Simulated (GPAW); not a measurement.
An input for GPAW 26.7.0 (Mg2Ge (Fm-3m)):

```python
import json
import numpy as np
from gpaw.mpi import world
from gpaw.response.g0w0 import G0W0

gw = G0W0('full.gpw',
    filename='gw',
    kpts=[0, 5],
    bands=(10, 14),
    ecut=80,
    nbands=105,
    integrate_gamma='WS',
    ppa=True)
gw.calculate()
res = {mode: {k: v for k, v in r.items() if k != 'sigma_eskwn'}
       for mode, r in gw.all_results.items()}

if world.rank == 0:
    with open('result.json', 'w') as f:
        json.dump(res, f, default=lambda x: x.tolist())
```

The database entry behind the starting cell differs from later determinations by our own check (0.1 to 0.3 % short, probably kX units), so it need not match the best structure at ambient conditions.

```sh
mpirun -n 4 gpaw python run.py
```

The stored states that it reads are on a 4×4×4 mesh. It takes space group Fm-3m (No. 225, cubic). The conventional cell has a = 6.378 Å, b = 6.378 Å, c = 6.378 Å, α = 90.00°, β = 90.00°, γ = 90.00°. Nearest to Mg lie 4 Ge at 2.76 Å. Nearest to Ge lie 8 Mg at 2.76 Å. Farther neighbours are not listed.

Question: Estimate wall time and host memory on 4 MPI ranks of Arm Neoverse V1, shared host.

It took 28 s; on shared hardware allow 14 s to 56 s. Peak host memory was 1.1 GiB.

The screening grows as filled bands × empty bands × pairs of k points, times the square of the screening basis for the matrix.

[Paths, hosts, dates, memory and timing lines, banners, echoed tables and standing remarks are left out of the program output.]

[Logs are printed without paths, hosts, clocks, repeated set-up lines and the standing remarks that a program may print on its own settings, such as how far it seeks lower states.]

[Runs of the session that timed out or met a known fault of the program may be left out.]

[Hosts, paths, dates, database ids (printed as entryN), source tags and the programs' standing remarks are cut or masked in the printed files.]
